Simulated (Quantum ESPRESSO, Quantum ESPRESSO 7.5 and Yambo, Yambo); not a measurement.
# InSe (GaSe-type monolayer): G0W0 with Yambo, start to end

Aim: the G0W0 gap of InSe (GaSe-type monolayer) on PBE, step by step.

Main program and level: Quantum ESPRESSO 7.5 and Yambo 5.3.0; PBE and many-body steps on it, plane waves.

**What was measured.**

- Gap 2.84 ± 0.05 eV: optical, A exciton (c-v at Gamma) from PL; photoluminescence; 300 K; monolayer (exfoliated monolayer) (“Indirect to direct gap crossover in two-dimensional InSe revealed by ARPES”, 2019, arxiv:1901.06943).

Report form: the programs' logs are mostly left out.

**1. Starting point**

The cell holds 4 atoms: 2 In and 2 Se. Its edges and angles: a = 4.088 Å, b = 4.088 Å, c = 19.000 Å, α = 90.0°, β = 90.0°, γ = 120.0°. Vacuum lies along c.

The structure was relaxed with PBE. The runs that relaxed it are not among those shown.

**2. Ground state**

This step: Quantum ESPRESSO 7.5; DFT, PBE, plane waves, norm-conserving pseudopotentials.

The ground-state density comes first.

File pw.in:

```
&control
  calculation = 'scf'
  prefix = 'x'
  outdir = 'o'
  pseudo_dir = 'pseudo'
/
&system
  ibrav = 0
  nat = 4
  ntyp = 2
  ecutwfc = 104.0
  nbnd = 51
  force_symmorphic = .true.
/
&electrons
  conv_thr = 1e-10
  electron_maxstep = 80
  mixing_beta = 0.5
/
ATOMIC_SPECIES
  In 114.82 In.upf
  Se 78.971 Se.upf
CELL_PARAMETERS angstrom
  4.0881430588 -0.0000000002 0.0000000000
  -2.0440715292 3.5404357433 0.0000000000
  0.0000000000 0.0000000000 19.0000000000
ATOMIC_POSITIONS crystal
  In 0.3333333333 0.6666666667 0.5743530477
  In 0.3333333333 0.6666666667 0.4256469523
  Se 0.6666666667 0.3333333333 0.6413632745
  Se 0.6666666667 0.3333333333 0.3586367255
K_POINTS automatic
  9 9 1 0 0 0
```

Started as:

```
$ OMP_NUM_THREADS=1 mpirun -n 8 pw.x -nk 8 -in pw.in > pw.out
```

It took 85 s on 8 MPI ranks of Arm Neoverse V2, shared host; peak memory 2.9 GiB; 11 min of CPU time.

Numbers from this step:

* total energy: -29265.6003 eV
* gap: 1.393 eV
* k of the valence top: 0, 0.1111, 0
* k of the conduction bottom: 0, 0, 0
* least direct gap: 1.457 eV

The gap is indirect, with the least direct gap 0.06 eV higher.

**3. Bands along the symmetry lines**

The cheap functional maps the bands first; the places of the edges decide which points the dearer methods must see.

File pw.in:

```
&control
  calculation = 'bands'
  prefix = 'x'
  outdir = 'o'
  pseudo_dir = 'pseudo'
/
&system
  ibrav = 0
  nat = 4
  ntyp = 2
  ecutwfc = 104.0
  nbnd = 51
  force_symmorphic = .true.
/
&electrons
  conv_thr = 1e-9
  electron_maxstep = 80
  diago_full_acc = .true.
  diago_thr_init = 5e-6
/
ATOMIC_SPECIES
  In 114.82 In.upf
  Se 78.971 Se.upf
CELL_PARAMETERS angstrom
  4.0881430588 -0.0000000002 0.0000000000
  -2.0440715292 3.5404357433 0.0000000000
  0.0000000000 0.0000000000 19.0000000000
ATOMIC_POSITIONS crystal
  In 0.3333333333 0.6666666667 0.5743530477
  In 0.3333333333 0.6666666667 0.4256469523
  Se 0.6666666667 0.3333333333 0.6413632745
  Se 0.6666666667 0.3333333333 0.3586367255
K_POINTS crystal
  25
  0.00000000 0.00000000 0.00000000 1
  0.06250000 0.00000000 0.00000000 1
  0.12500000 0.00000000 0.00000000 1
  0.18750000 0.00000000 0.00000000 1
  0.25000000 0.00000000 0.00000000 1
  0.31250000 0.00000000 0.00000000 1
  0.37500000 0.00000000 0.00000000 1
  0.43750000 0.00000000 0.00000000 1
  0.50000000 0.00000000 0.00000000 1
  0.47916667 0.04166667 0.00000000 1
  0.45833333 0.08333333 0.00000000 1
  0.43750000 0.12500000 0.00000000 1
  0.41666666 0.16666666 0.00000000 1
  0.39583333 0.20833333 0.00000000 1
  0.37500000 0.25000000 0.00000000 1
  0.35416666 0.29166666 0.00000000 1
  0.33333333 0.33333333 0.00000000 1
  0.29166666 0.29166666 0.00000000 1
  0.25000000 0.25000000 0.00000000 1
  0.20833333 0.20833333 0.00000000 1
  0.16666666 0.16666666 0.00000000 1
  0.12500000 0.12500000 0.00000000 1
  0.08333333 0.08333333 0.00000000 1
  0.04166667 0.04166667 0.00000000 1
  0.00000000 0.00000000 0.00000000 1
```

Elapsed: 38 s, on 8 MPI ranks; peak memory 2.5 GiB.

This step gave:

- gap: 1.386 eV
- k of the valence top: 0.0833, 0.0833, 0
- k of the conduction bottom: 0, 0, 0
- least direct gap: 1.457 eV

The gap is 1.386 eV, −0.008 eV from the run before at this level.

Electronic bands along the path, in eV, zero at the top of the highest filled band:

| point | band 42 | band 43 | band 44 | band 45 | band 46 | band 47 | band 48 | band 49 |
| --- | --- | --- | --- | --- | --- | --- | --- | --- |
| Γ | -0.60 | -0.53 | -0.53 | -0.07 | 1.39 | 2.60 | 4.86 | 4.86 |
| halfway | -1.72 | -1.15 | -1.02 | -0.10 | 2.54 | 2.82 | 4.64 | 4.75 |
| M | -1.59 | -1.54 | -1.42 | -0.92 | 2.16 | 2.26 | 4.16 | 4.45 |
| halfway | -2.21 | -1.89 | -1.36 | -0.94 | 2.66 | 2.66 | 4.27 | 4.78 |
| K | -2.74 | -1.73 | -1.28 | -1.08 | 2.59 | 2.94 | 4.01 | 5.05 |
| halfway | -1.65 | -1.65 | -1.44 | -0.15 | 2.83 | 3.25 | 4.20 | 5.04 |
| Γ | -0.60 | -0.53 | -0.53 | -0.07 | 1.39 | 2.60 | 4.86 | 4.86 |

**4. Empty states on the mesh, 6×6×1 mesh, 123 bands**

The sums over transitions need many empty states on a uniform mesh; this step solves for them.

File pw.in:

```
&control
  calculation = 'nscf'
  prefix = 'x'
  outdir = 'o'
  pseudo_dir = 'pseudo'
/
&system
  ibrav = 0
  nat = 4
  ntyp = 2
  ecutwfc = 104.0
  nbnd = 123
  force_symmorphic = .true.
/
&electrons
  conv_thr = 1e-9
  electron_maxstep = 80
  diago_full_acc = .true.
  diago_thr_init = 5e-6
/
ATOMIC_SPECIES
  In 114.82 In.upf
  Se 78.971 Se.upf
CELL_PARAMETERS angstrom
  4.0881430588 -0.0000000002 0.0000000000
  -2.0440715292 3.5404357433 0.0000000000
  0.0000000000 0.0000000000 19.0000000000
ATOMIC_POSITIONS crystal
  In 0.3333333333 0.6666666667 0.5743530477
  In 0.3333333333 0.6666666667 0.4256469523
  Se 0.6666666667 0.3333333333 0.6413632745
  Se 0.6666666667 0.3333333333 0.3586367255
K_POINTS automatic
  6 6 1 0 0 0
```

Started as:

```
$ OMP_NUM_THREADS=1 mpirun -n 8 pw.x -nk 4 -in pw.in > pw.out
```

Elapsed: 49 s, on 8 MPI ranks; peak memory 2.1 GiB; 6.5 min of CPU time.

Numbers from this step:

- gap: 1.392 eV
- k of the valence top: 0, 0.1667, 0
- k of the conduction bottom: 0, 0, 0
- least direct gap: 1.457 eV
- k points computed: 7
- lowest point of the top converged band, above the valence top: 25.54 eV

On this mesh the gap is 1.392 eV.

**5. Conversion and set-up**

This step: Yambo 5.3.0; conversion and set-up on PBE, plane waves, norm-conserving pseudopotentials.

The states are converted to the many-body program's format and the q mesh is built.

Started as:

```
$ (cd o/x.save; p2y > p2y.log; mv SAVE ../..); yambo > setup.log
```

**6. Screening and self-energy, 6×6×1 mesh, 123 bands, screening to 88.4 eV**

G0W0 replaces the xc potential by the self-energy, built once from these orbitals. Only a window of levels is corrected, while the sums run over the empty bands that the input names.

This step: G0W0 on PBE, plane waves, norm-conserving pseudopotentials.

File gw1.in:

```
HF_and_locXC
gw0
dyson
ppa
em1d
rim_cut
rim_w
RandQpts= 3000000
RandGvec= 100 RL
CUTGeo= "slab z"
RandGvecW= 9 RL
EXXRLvcs= 104 Ry
VXCRLvcs= 416 Ry
Chimod= "HARTREE"
% BndsRnXp
 1 | 123 |
%
NGsBlkXp= 6.5 Ry
% LongDrXp
 1 | 1 | 0 |
%
% GbndRnge
 1 | 123 |
%
DysSolver= "n"
ExtendOut
PPAPntXp= 27.21138 eV
% QPkrange
 2 | 2 | 44 | 47 |
 1 | 1 | 44 | 47 |
%
```

Started as:

```
$ OMP_NUM_THREADS=2 mpirun -n 4 yambo -F gw1.in -J gw1 -C gw1 > gw1.log
```

This step gave:

```yaml
g0w0_gap_on_the_points_computed: 2.729 eV
starting_gap_on_the_mesh: 1.392 eV
k_of_the_valence_top: 0, 0.1667, 0
k_of_the_conduction_bottom: 0, 0, 0
least_direct_g0w0_gap_on_the_computed_points: 2.816 eV
z_at_the_valence_top: 0.7725
z_at_the_conduction_bottom: 0.7875
```

The gap on the mesh goes from 1.39 eV to 2.73 eV, a correction of +1.34 eV.

Limits: finite bands, cutoff and mesh; no spin-orbit coupling. v1 is the top filled band, c1 the lowest empty one. Levels before and after the correction, in eV, zero at the valence-band top of each column:

|  | conduction bottom | valence top |
| --- | --- | --- |
| Kohn-Sham | 1.39 | 0.00 |
| G0W0 | 2.73 | 0.00 |

|  | level | energy (eV) |
| --- | --- | --- |
| Kohn-Sham | Γ v2 | -0.524 |
| Kohn-Sham | Γ v1 | -0.065 |
| Kohn-Sham | Γ c1 | 1.392 |
| Kohn-Sham | Γ c2 | 2.607 |
| Kohn-Sham | (0 0.167 0) v2 | -0.782 |
| Kohn-Sham | (0 0.167 0) v1 | 0.000 |
| Kohn-Sham | (0 0.167 0) c1 | 2.303 |
| Kohn-Sham | (0 0.167 0) c2 | 3.313 |
| G0W0 | Γ v2 | -0.371 |
| G0W0 | Γ v1 | -0.087 |
| G0W0 | Γ c1 | 2.729 |
| G0W0 | Γ c2 | 3.889 |
| G0W0 | (0 0.167 0) v2 | -0.675 |
| G0W0 | (0 0.167 0) v1 | 0.000 |
| G0W0 | (0 0.167 0) c1 | 3.846 |
| G0W0 | (0 0.167 0) c2 | 4.609 |

**7. Where the time went**

Times are wall times on the hardware named with each run, good to a factor of about two.

| step | time | memory (GiB) |
| --- | --- | --- |
| ground state | 85 s | 2.9 |
| bands along the symmetry lines | 38 s | 2.5 |
| empty states on the mesh | 49 s | 2.1 |

**8. Results**

```
PBE gap              : 1.39 eV, indirect
G0W0 gap on the mesh : 2.73 eV
GW settings          : 6×6×1 mesh, 123 bands, screening to 88.4 eV, Godby-Needs plasmon pole
known limits         : not at the basis limit; no spin-orbit coupling
```

G0W0 moves the gap on the mesh from 1.39 eV to 2.73 eV (+1.34 eV), with Z of 0.77 and 0.79 at the edges. Only 2 of the mesh's irreducible points were corrected, so a valley elsewhere could overtake. The dearest step here is «screening and self-energy». Against experiment, by G0W0@PBE: the direct gap of 2.82 eV lies −0.02 eV from the measured 2.84 ± 0.05 eV (exciton, 300 K, 2019). An exciton line or allowed optical edge lies below the quasiparticle gap by the binding energy; a forbidden edge can push the onset above it. The computed sheet is free-standing; a substrate or cover screens it further and lowers both gap and binding, while the exciton line moves little. The calculation has static nuclei and no excitons; a measured gap holds zero-point and thermal motion, which mostly lowers it. Bands and cutoff are finite, so the gap is not at the basis limit. The miss can reach some tenths of an eV and take either sign; the mesh is an error of its own. In the G0W0 run levels were corrected at 2 k points alone, so a gap called «on the mesh» is the least over those, and an edge elsewhere would be missed. The many-body steps are scalar-relativistic: spin-orbit coupling is not in them.

[Paths, hosts, dates, memory and timing lines, banners, echoed tables and standing remarks are left out of the program output.]

[Logs are printed without paths, hosts, clocks, repeated set-up lines and the standing remarks that a program may print on its own settings, such as how far it seeks lower states.]

[Runs of the session that timed out or met a known fault of the program may be left out.]

[Hosts, paths, dates, database ids (printed as entryN), source tags and the programs' standing remarks are cut or masked in the printed files.]
